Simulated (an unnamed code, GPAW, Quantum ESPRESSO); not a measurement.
# TiSe2: valence-band photoemission, part 2 of 9

What would valence photoemission of TiSe2 look like, and what sets its shape?

What experiments report for this system:
- Band energy, binding energy of Se 4p-derived band (peak C) at M point, relative to Fermi level: 2 eV (momentum-resolved photoelectron spectroscopy; single crystal grown by chemical vapor transport, cleaved before measurement; 300 K; rounded band position read from photoemission map; kz only approximately at M, based on an assumed inner potential). “Momentum-resolved resonant photoelectron spectroscopic study for 1T-TiSe2: Observation of negative q in the Fano resonance due to inter-atomic interaction in the valence band”, 2024, arxiv:2402.04664.

unnamed code, Quantum ESPRESSO 7.5 and GPAW 26.7.0; DFT, PBE, plane-wave PAW, default files, scalar-relativistic (the session's first sound run).

So far. Step 2 (Self-consistent run, DOS and bands): At the Fermi level the DOS is 0.79 states/eV a cell, and on the broadened curves Ti 3d holds 63 % of the total there.

## 3. With spin–orbit coupling

This step: DFT, PBE, plane-wave PAW, default files, with spin-orbit coupling (unnamed code).

Spin–orbit coupling splits and shifts levels of heavy atoms, so the bands are solved again with spinors.

Input file input.yaml:

```yaml
crystal:
  lattice:
    - [3.536, 0.0, 0.0]
    - [-1.768, 3.0622658278, 0.0]
    - [0.0, 0.0, 6.004]
  atoms:
    - { symbol: Se, position: [0.6666666667, 0.3333333333, 0.7448] }
    - { symbol: Se, position: [0.3333333333, 0.6666666667, 0.2552] }
    - { symbol: Ti, position: [0.0, 0.0, 0.0] }
kpoints:
  mp_grid: { grid: [12, 12, 6] }
  band_path:
    path:
      - [[0.0, 0.0, 0.0], [0.5, 0.0, 0.0], [0.333333, 0.333333, 0.0], [0.0, 0.0, 0.0], [0.0, 0.0, 0.5], [0.5, 0.0, 0.5], [0.333333, 0.333333, 0.5], [0.0, 0.0, 0.5]]
      - [[0.5, 0.0, 0.5], [0.5, 0.0, 0.0]]
      - [[0.333333, 0.333333, 0.5], [0.333333, 0.333333, 0.0]]
    npoints: 10
scf:
  occupations: { method: fermi_dirac, width: 0.02 }
  n_extra_bands: 20
hamiltonian:
  xc: pbe
  pseudopotentials: { kind: paw_fr }
output:
  forces: true
  stress: true
  dos:
    projected: true
    de: 0.05
    e_range: [-30, 12]
    nscf_kmesh: { grid: [18, 18, 8] }
    method: { smearing: { sigma: 0.08, scheme: gaussian } }
  fatbands: true
magnetization:
  noncollinear: true
  spin_orbit: true
```

Run with:

```sh
> dft run input.yaml --threads 4 --pin off --max-ram 8192MiB --backend cpu --events-out ev --progress --plain --runs-dir out
```

Numbers of over 12 decimals in the logs are rounded to 6 here.

The log of the run:

```text
[...]
non-collinear run that drives no moment, with spin-orbit: no starting moment large enough to seed its density (crystal.atoms[].spin), no starting occupations that ask for one, no magnetisation constraint and no magnetic field, so the semilocal B_xc is pinned to zero
Crystal: 3 atoms, lattice volume = 65.012 Å³
Basis set: ecut = 420 eV, 1287 PW (Γ), exchange–correlation on 48×48×90 points (8 copies of the dense FFT grid, shifted against one another)
Bands: 64, of which v1, the nominal top of the filled ones, is band 44 counted from 1 (43 counted from 0)
Symmetry: 12 space group operations + 12 with time reversal
[...]
k-points: 100 of 864
Projection manifold: j_resolved (fully-relativistic pseudo-atomic orbitals)
[...]
SCF iter   1: F=—  HF=-13446.603442 eV  |F-HF|=—  |Δ(HF+E_count)|=         —  Δρ=2.12e-1  dr2=7.11e1  dr2_m=0.00e0 (ungated)  ethr=3.10e-3  |M|=0.00e0 ∫|m|=0.00e0 μB  |m|>n=0.0e0 m-floor=0.0e0 τ_xc=0.0e0  β_m=0.30  ⟨swp⟩=6.4  Hψ=14083  notcnv=0  defer=550
[...]
spin=Noncollinear: Kerker preconditioning applied to the charge; magnetization (m_x, m_y, m_z) channels mix plain (no charge-response kernel on spin).
SCF iter   2: F=—  HF=-13442.790879 eV  |F-HF|=—  |Δ(HF+E_count)|=    3.81e0  Δρ=7.36e-2  dr2=4.00e0  dr2_m=0.00e0 (ungated)  ethr=3.10e-3  |M|=0.00e0 ∫|m|=0.00e0 μB  |m|>n=0.0e0 m-floor=0.0e0 τ_xc=0.0e0  β_m=0.27  ⟨swp⟩=3.0  Hψ=6747  notcnv=0  defer=1104
[...]
SCF iter  12: F=-13441.575497 eV  HF=-13441.575497 eV  |F-HF|=1.59e-9  |Δ(HF+E_count)|=   8.32e-8  Δρ=2.44e-6  dr2=5.42e-9  dr2_m=0.00e0 (ungated)  ethr=2.27e-10  |M|=0.00e0 ∫|m|=0.00e0 μB  |m|>n=0.0e0 m-floor=0.0e0 τ_xc=0.0e0  ⟨swp⟩=11.1  Hψ=14531  notcnv=0
SCF 1 converged in 12 iterations: F = -13441.575497 eV  dr2 = 5.42e-9
[...]
NSCF: frozen V_eff on 93 k-points
[...]
SCF converged after 12 iterations
Magnetization: |M| = 0.0000 μB,  M = (+0.0000, +0.0000, +0.0000) μB
Absolute magnetization: 0.0000 μB (∫|m|)
  site 0: m = (+0.0000, +0.0000, +0.0000) μB, |m| = 0.0000 μB  (R = 1.05 Å)
  site 1: m = (+0.0000, +0.0000, +0.0000) μB, |m| = 0.0000 μB  (R = 1.05 Å)
  site 2: m = (+0.0000, +0.0000, +0.0000) μB, |m| = 0.0000 μB  (R = 1.05 Å)
Free energy (F): -13441.575497 eV
[...]
Internal energy: -13441.574581 eV  (E = F + TS)
E sigma→0 (E₀):  -13441.575039 eV
Entropy (-TS):   -0.000916 eV (-0.305 meV/atom)
Fermi energy:    9.665450 eV
[...]
--- Forces (eV/Å), atoms counted from 1 ---
  atom   1  Se     0.00000000     0.00000000    -0.06393207
  atom   2  Se     0.00000000    -0.00000000     0.06393207
  atom   3  Ti     0.00000000    -0.00000000     0.00000000
  max |Σ_I F_I| component: 2.31e-18 eV/Å
--- Stress (GPa, compression-positive) ---
        1.158754       0.000000      -0.000000
        0.000000       1.158754      -0.000000
       -0.000000      -0.000000       2.246507
  P = ⅓ Tr σ = 1.5213 GPa (15.213 kbar)
--- Band table (eV; the first three rows and the last of 100) ---
  k-point 0: bands = [... 40 lower, 10.1111, 10.1111, 10.1152, 10.1152, 10.1426, 10.1426, 10.2990, 10.2990, ... 16 higher]
  k-point 1: bands = [... 40 lower, 9.9371, 9.9371, 10.1102, 10.1102, 10.1113, 10.1113, 10.2419, 10.2419, ... 16 higher]
  k-point 2: bands = [... 40 lower, 9.8108, 9.8108, 10.0987, 10.0987, 10.1036, 10.1036, 10.1351, 10.1351, ... 16 higher]
  k-point 99: bands = [... 40 lower, 7.5652, 7.5652, 7.6036, 7.6036, 10.7653, 10.7653, 10.8961, 10.8961, ... 16 higher]
```

Wall time 1.7 min (4 threads of Arm Neoverse V2, shared host); peak memory 1.3 GiB.

Numbers from this step:

* free energy: -13441.5755 eV
* energy at zero smearing: -13441.5750 eV
* smearing term TS: 9.16e-4 eV
* Fermi energy: 9.665 eV
* pressure: 1.521 GPa
* DOS at the Fermi level: 0.9458 states/eV/cell

Electronic bands along the path, in eV, zero at the Fermi level; # counts the bands kept:

| point | #7 | #8 | #9 | #10 | #11 | #12 | #13 | #14 |
| --- | --- | --- | --- | --- | --- | --- | --- | --- |
| Γ | -0.03 | -0.03 | 0.42 | 0.42 | 0.43 | 0.43 | 0.46 | 0.46 |
| halfway | -2.23 | -2.23 | -1.05 | -1.05 | -0.75 | -0.75 | 0.29 | 0.29 |
| M | -2.73 | -2.73 | -2.31 | -2.31 | -1.40 | -1.40 | 0.07 | 0.07 |
| halfway | -2.76 | -2.76 | -2.59 | -2.59 | -2.21 | -2.21 | 0.82 | 0.82 |
| K | -2.64 | -2.64 | -2.60 | -2.60 | -2.37 | -2.37 | 1.07 | 1.07 |
| halfway | -2.37 | -2.37 | -1.86 | -1.86 | -0.87 | -0.87 | 0.55 | 0.55 |
| Γ | -0.03 | -0.03 | 0.42 | 0.42 | 0.43 | 0.43 | 0.46 | 0.46 |
| halfway | -1.23 | -1.23 | 0.18 | 0.18 | 0.42 | 0.42 | 0.42 | 0.42 |
| A | -2.22 | -2.22 | 0.07 | 0.07 | 0.39 | 0.39 | 0.41 | 0.41 |
| halfway | -2.25 | -2.25 | -1.44 | -1.44 | -0.95 | -0.95 | 0.31 | 0.31 |
| L | -2.50 | -2.50 | -1.30 | -1.30 | -0.95 | -0.95 | -0.19 | -0.19 |
| halfway | -2.76 | -2.76 | -2.08 | -2.08 | -1.61 | -1.61 | 0.49 | 0.49 |
| H | -3.15 | -3.15 | -2.12 | -2.12 | -2.08 | -2.08 | 1.08 | 1.08 |
| halfway | -2.14 | -2.14 | -1.90 | -1.90 | -1.38 | -1.38 | 0.74 | 0.74 |
| A | -2.22 | -2.22 | 0.07 | 0.07 | 0.39 | 0.39 | 0.41 | 0.41 |
| jump to L | -2.50 | -2.50 | -1.30 | -1.30 | -0.95 | -0.95 | -0.19 | -0.19 |
| halfway | -2.42 | -2.42 | -1.90 | -1.90 | -1.19 | -1.19 | -0.01 | -0.01 |
| M | -2.73 | -2.73 | -2.31 | -2.31 | -1.40 | -1.40 | 0.07 | 0.07 |
| jump to H | -3.15 | -3.15 | -2.12 | -2.12 | -2.08 | -2.08 | 1.08 | 1.08 |
| halfway | -2.73 | -2.73 | -2.34 | -2.34 | -2.31 | -2.31 | 1.07 | 1.07 |
| K | -2.64 | -2.64 | -2.60 | -2.60 | -2.37 | -2.37 | 1.07 | 1.07 |

Of the projections kept (Se s, Se p, Ti s, Ti d, not projected), the largest for each band there; the rest of the weight can lie on other orbitals:

| point | #7 | #8 | #9 | #10 | #11 | #12 | #13 | #14 |
| --- | --- | --- | --- | --- | --- | --- | --- | --- |
| Γ | Se p 0.99 | Se p 0.99 | Ti d 0.98 | Ti d 0.98 | Ti d 0.98 | Ti d 0.98 | Se p 0.99 | Se p 0.99 |
| M | Se p 0.97 | Se p 0.97 | Se p 0.52 | Se p 0.52 | Se p 0.98 | Se p 0.98 | Ti d 0.81 | Ti d 0.81 |
| K | Se p 0.77 | Se p 0.77 | Se p 0.74 | Se p 0.74 | Se p 0.94 | Se p 0.94 | Ti d 0.92 | Ti d 0.92 |
| Γ | Se p 0.99 | Se p 0.99 | Ti d 0.98 | Ti d 0.98 | Ti d 0.98 | Ti d 0.98 | Se p 0.99 | Se p 0.99 |
| A | Ti d 0.57 | Ti d 0.57 | Se p 0.99 | Se p 0.99 | Se p 0.99 | Se p 0.99 | Ti d 0.98 | Ti d 0.98 |
| L | Se p 0.57 | Se p 0.57 | Se p 0.96 | Se p 0.96 | Se p 0.96 | Se p 0.96 | Ti d 0.86 | Ti d 0.86 |

The two runs compared:

| quantity | this run | base run | difference |
| --- | --- | --- | --- |
| DOS at the Fermi level (states/eV/cell) | 0.9458 | 0.7922 | 0.154 |

Of the bands kept, 6 cross the Fermi level on this path (spinor bands, one electron each).

## 4. With a Hubbard U

This step: DFT, PBE+U, plane-wave PAW, default files, scalar-relativistic (unnamed code).

Semilocal functionals spread d and f electrons too much; a Hubbard U localises them.

input.yaml, as its differences from that of step 3:

```diff
@@ -19,6 +19,7 @@
   occupations: { method: fermi_dirac, width: 0.02 }
-  n_extra_bands: 20
+  n_extra_bands: 10
 hamiltonian:
   xc: pbe
-  pseudopotentials: { kind: paw_fr }
+  pseudopotentials: { kind: paw }
+  hubbard: [{ species: Ti, l: d, u_eff: 4 }]
 output:
@@ -31,6 +32,2 @@
     nscf_kmesh: { grid: [18, 18, 8] }
-    method: { smearing: { sigma: 0.08, scheme: gaussian } }
   fatbands: true
-magnetization:
-  noncollinear: true
-  spin_orbit: true
```

The log of the run:

```text
Se: projections on atomic orbitals take those of the free atom [Ar] 3d10 4s2 4p4, of charge +0.00 (hamiltonian.pseudopotentials.projection_atoms); the dataset's partial waves leave at most 2.3e-6 of an orbital's norm unspanned inside its sphere
Ti: projections on atomic orbitals take those of the free atom [Ne] 3s2 3p6 3d2 4s2, of charge +0.00 (hamiltonian.pseudopotentials.projection_atoms); the dataset's partial waves leave at most 4.1e-7 of an orbital's norm unspanned inside its sphere
[...]
Crystal: 3 atoms, lattice volume = 65.012 Å³
Basis set: ecut = 420 eV, 1287 PW (Γ), exchange–correlation on 48×48×90 points (8 copies of the dense FFT grid, shifted against one another)
Bands: 32, of which v1, the nominal top of the filled ones, is band 22 counted from 1 (21 counted from 0)
Symmetry: 12 space group operations
[...]
k-points: 100 of 864
[...]
SCF iter   1: F=—  HF=-13439.183245 eV  |F-HF|=—  |Δ(HF+E_count)|=         —  Δρ=1.06e-1  dr2=2.09e1  ethr=3.10e-3  ⟨swp⟩=5.9  Hψ=13217  notcnv=0
[...]
SCF iter  11: F=-13437.534949 eV  HF=-13437.534949 eV  |F-HF|=9.71e-9  |Δ(HF+E_count)|=   8.76e-9  Δρ=3.43e-6  dr2=1.24e-8  ethr=2.27e-10  ⟨swp⟩=10.1  Hψ=15592  notcnv=0
SCF 1 converged in 11 iterations: F = -13437.534949 eV  dr2 = 1.24e-8
[...]
SCF converged after 11 iterations
Free energy (F): -13437.534949 eV
[...]
Internal energy: -13437.534729 eV  (E = F + TS)
E sigma→0 (E₀):  -13437.534839 eV
Entropy (-TS):   -0.000220 eV (-0.073 meV/atom)
Fermi energy:    10.271576 eV
[...]
--- Forces (eV/Å), atoms counted from 1 ---
  atom   1  Se    -0.00000000     0.00000000    -0.18405115
  atom   2  Se     0.00000000    -0.00000000     0.18405115
  atom   3  Ti    -0.00000000    -0.00000000     0.00000000
  max |Σ_I F_I| component: 1.16e-18 eV/Å
--- Stress (GPa, compression-positive) ---
        6.234331       0.000000      -0.000000
       -0.000000       6.234331       0.000000
       -0.000000       0.000000       4.489920
  P = ⅓ Tr σ = 5.6529 GPa (56.529 kbar)
--- Band table (eV; the first three rows and the last of 100) ---
  k-point 0: bands = [... 18 lower, 7.3422, 9.9834, 10.2608, 10.2608, 10.7700, 10.7700, 11.1077, 12.9307, ... 6 higher]
  k-point 1: bands = [... 18 lower, 7.3533, 9.3015, 10.2039, 10.2039, 10.7722, 10.7722, 11.3422, 13.0056, ... 6 higher]
  k-point 2: bands = [... 18 lower, 7.3760, 8.1000, 10.0983, 10.0983, 10.7728, 10.7728, 11.5270, 13.1534, ... 6 higher]
  k-point 99: bands = [... 18 lower, 5.9386, 6.6292, 7.5819, 7.5819, 11.5792, 11.5968, 11.5968, 12.7928, ... 6 higher]
Occupation matrices written to <dir>
```

Elapsed: 9.3 s, on 4 threads; peak memory 0.71 GiB.

Numbers from this step:

- free energy: -13437.5349 eV
- energy at zero smearing: -13437.5348 eV
- Fermi energy: 10.27 eV
- pressure: 5.653 GPa
- share of occupied states in no projected shell: 0.0099 of the occupied states in the window
- DOS at the Fermi level: 0.0258 states/eV/cell

The electronic bands at the labelled points (eV, zero at the Fermi level; v1 is the highest filled band, c1 the lowest empty one):

| point | v4 | v3 | v2 | v1 | c1 | c2 | c3 | c4 |
| --- | --- | --- | --- | --- | --- | --- | --- | --- |
| Γ | -2.92 | -0.28 | -0.01 | -0.01 | 0.50 | 0.50 | 0.84 | 2.66 |
| halfway | -3.30 | -2.88 | -1.35 | -1.20 | 0.42 | 1.38 | 1.44 | 2.36 |
| M | -3.21 | -3.14 | -2.92 | -1.91 | 0.17 | 1.36 | 1.80 | 2.37 |
| halfway | -3.36 | -3.17 | -3.05 | -2.72 | 0.90 | 1.28 | 1.72 | 2.16 |
| K | -4.40 | -3.05 | -3.05 | -2.91 | 1.30 | 1.53 | 1.53 | 1.76 |
| halfway | -3.68 | -2.91 | -2.35 | -1.21 | 0.78 | 1.40 | 1.62 | 1.75 |
| Γ | -2.92 | -0.28 | -0.01 | -0.01 | 0.50 | 0.50 | 0.84 | 2.66 |
| halfway | -2.90 | -1.55 | -0.12 | -0.12 | 0.51 | 0.51 | 1.19 | 2.81 |
| A | -2.88 | -2.88 | -0.22 | -0.22 | 0.50 | 0.50 | 1.31 | 2.96 |
| halfway | -2.91 | -2.77 | -1.86 | -1.27 | 0.44 | 1.41 | 1.47 | 2.10 |
| L | -3.21 | -3.10 | -1.72 | -1.52 | 0.03 | 1.31 | 1.74 | 2.43 |
| halfway | -3.34 | -3.28 | -2.61 | -2.13 | 0.64 | 1.41 | 1.62 | 2.12 |
| H | -4.33 | -3.64 | -2.69 | -2.69 | 1.31 | 1.33 | 1.33 | 2.52 |
| halfway | -3.00 | -2.55 | -2.24 | -1.85 | 0.92 | 1.06 | 1.65 | 1.95 |
| A | -2.88 | -2.88 | -0.22 | -0.22 | 0.50 | 0.50 | 1.31 | 2.96 |
| jump to L | -3.21 | -3.10 | -1.72 | -1.52 | 0.03 | 1.31 | 1.74 | 2.43 |
| halfway | -3.31 | -3.02 | -2.30 | -1.71 | 0.12 | 1.34 | 1.78 | 2.67 |
| M | -3.21 | -3.14 | -2.92 | -1.91 | 0.17 | 1.36 | 1.80 | 2.37 |
| jump to H | -4.33 | -3.64 | -2.69 | -2.69 | 1.31 | 1.33 | 1.33 | 2.52 |
| halfway | -4.56 | -3.22 | -2.85 | -2.85 | 1.31 | 1.39 | 1.39 | 2.15 |
| K | -4.40 | -3.05 | -3.05 | -2.91 | 1.30 | 1.53 | 1.53 | 1.76 |

Of the projections kept (Se s, Se p, Ti s, Ti d, not projected), the largest for each band there; the rest of the weight can lie on other orbitals:

| point | v4 | v3 | v2 | v1 | c1 | c2 | c3 | c4 |
| --- | --- | --- | --- | --- | --- | --- | --- | --- |
| Γ | Ti d 0.57 | Se p 0.98 | Se p 0.99 | Se p 0.99 | Ti d 0.98 | Ti d 0.98 | Ti d 0.87 | Se p 0.56 |
| M | Se p 0.97 | Se p 0.57 | Ti d 0.52 | Se p 0.97 | Ti d 0.88 | Ti d 0.97 | Ti d 0.89 | Ti d 0.54 |
| K | Se p 0.76 | Se p 0.75 | Se p 0.75 | Se p 0.97 | Ti d 0.94 | Ti d 0.76 | Ti d 0.76 | Ti d 0.72 |
| Γ | Ti d 0.57 | Se p 0.98 | Se p 0.99 | Se p 0.99 | Ti d 0.98 | Ti d 0.98 | Ti d 0.87 | Se p 0.56 |
| A | Ti d 0.58 | Ti d 0.58 | Se p 0.99 | Se p 0.99 | Ti d 0.98 | Ti d 0.98 | Ti d 0.79 | Se p 0.58 |
| L | Se p 0.61 | Se p 0.53 | Se p 0.95 | Se p 0.96 | Ti d 0.91 | Ti d 0.94 | Ti d 0.91 | Ti d 0.57 |

Maxima picked by a test of local sharpness, so broad peaks and shoulders can be missing; peaks within 0.45 eV of a curve's cut are left out. Valence peaks, by row:

| photon energy (eV) | binding energy (eV) | height (% of the maximum within 13 eV) | main shell | its share (%) |
| --- | --- | --- | --- | --- |
| 21.2 | 4.75 | 55.31 | Se 4p | 87.54 |
| 21.2 | 3 | 100 | Se 4p | 67.52 |
| 21.2 | 1.9 | 53.99 | Se 4p | 86.87 |
| 60 | 12.85 | 15.46 | Se 4s | 60.35 |
| 60 | 4.7 | 24.53 | Ti 3d | 80.69 |
| 60 | 3 | 100 | Ti 3d | 93.9 |
| 1487 | 12.9 | 87.13 | Se 4s | 97.21 |
| 1487 | 4.75 | 70.94 | Se 4p | 90.75 |
| 1487 | 3 | 100 | Se 4p | 89.78 |
| 1487 | 1.9 | 66.44 | Se 4p | 93.86 |
| 5415 | 12.9 | 100 | Se 4s | 98.59 |
| 5415 | 4.75 | 39.01 | Se 4p | 84.92 |
| 5415 | 3 | 51.91 | Se 4p | 88.98 |
| 5415 | 1.9 | 35.38 | Se 4p | 90.68 |

Spectra as before, but with a recipe of its own (widths, and in some runs the light), which changes peak heights and what is resolved: Gaussian 0.15 eV, Lorentzian 0.05 eV plus 0.08 times the binding energy, unpolarised light, analyser at 90°, Fermi edge at 20 K; some photon energies differ too.

Side by side:

| quantity | this run | base run | difference |
| --- | --- | --- | --- |
| DOS at the Fermi level (states/eV/cell) | 0.0258 | 0.7922 | -0.766 |

[end of part 2 of 9]

[Logs are printed without paths, hosts, clocks, repeated set-up lines and the standing remarks that a program may print on its own settings, such as how far it seeks lower states.]

[Hosts, paths, dates, database ids (printed as entryN), source tags and the programs' standing remarks are cut or masked in the printed files.]

[Maps of the electrostatic potential energy from the unnamed code leave out the sawtooth potential of an applied field or a dipole correction, so their vacuum need not be flat; work functions include it.]

[Peak lists hold at most the 14 tallest peaks of each spectrum; further lines can be left out.]
